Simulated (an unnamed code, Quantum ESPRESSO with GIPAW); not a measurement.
# Two fields, one site: δ_iso and P_Q of 11B in B2O3

The line of one B site of B2O3 (atom 7; BO4; site symmetry 1) is simulated from calculated parameters (GIPAW shift with PBEsol, against BF3.Et2O; field gradient by the unnamed code). Under fast MAS the central transition of 11B (spin 3/2, |γ|/2π = 13.6630 MHz/T) has its centre of gravity at -2.47 ppm at 9.4 T and at -1.63 ppm at 14.1 T. The cell is the Cmc2_1 form of a database entry, atoms relaxed, static and at 0 K.

**Task.** Recover the isotropic shift and the quadrupolar product P_Q. What does that say of C_Q?

1. The centre of gravity is δ_cg = δ_iso − (3/40) F (P_Q/ν0)² × 10⁶, with F = [I(I+1) − 3/4]/[I²(2I−1)²] = 0.3333: a straight line in 1/ν0².

2. ν0 = 128.43 and 192.65 MHz, so 1/ν0² = 6.0625e-05 and 2.6945e-05 MHz⁻².

3. The slope is (-2.47 + 1.63) / (6.0625e-05 − 2.6945e-05) = -2.4940e+04 ppm MHz², and the intercept δ_iso = -1.63 − slope × 2.6945e-05 = -1.0 ppm.

4. P_Q = √(−slope / [(3/40) F × 10⁶]) = 1.00 MHz.

5. P_Q = |C_Q|√(1 + η²/3), so |C_Q| lies between 0.86 (η = 1) and 1.00 MHz (η = 0); the shape of the line settles η. The calculation has |C_Q| = 0.99 MHz, η_Q = 0.20 and δ_iso = -1.0 ppm. Reading the 9.4 T position as the shift would be off by -1.5 ppm.

Wall times in the study that this comes from, which may hold more runs than are used here (PBEsol, B2O3, 10 atoms, k-mesh 4×4×4), on shared hosts:

| program | run | cutoff | hardware | wall time |
| --- | --- | --- | --- | --- |
| unnamed code | SCF and fields at the nuclei | 420 eV | 4 threads of Arm Neoverse V1 | 1.7 s |

Each time is that of one step. Some steps read the files of earlier runs, which need not all be listed here.

[Hosts, paths, dates, database ids (printed as entryN), source tags and the programs' standing remarks are cut or masked in the printed files.]

[This study's Quantum ESPRESSO runs used a patched development version (8.0dev).]
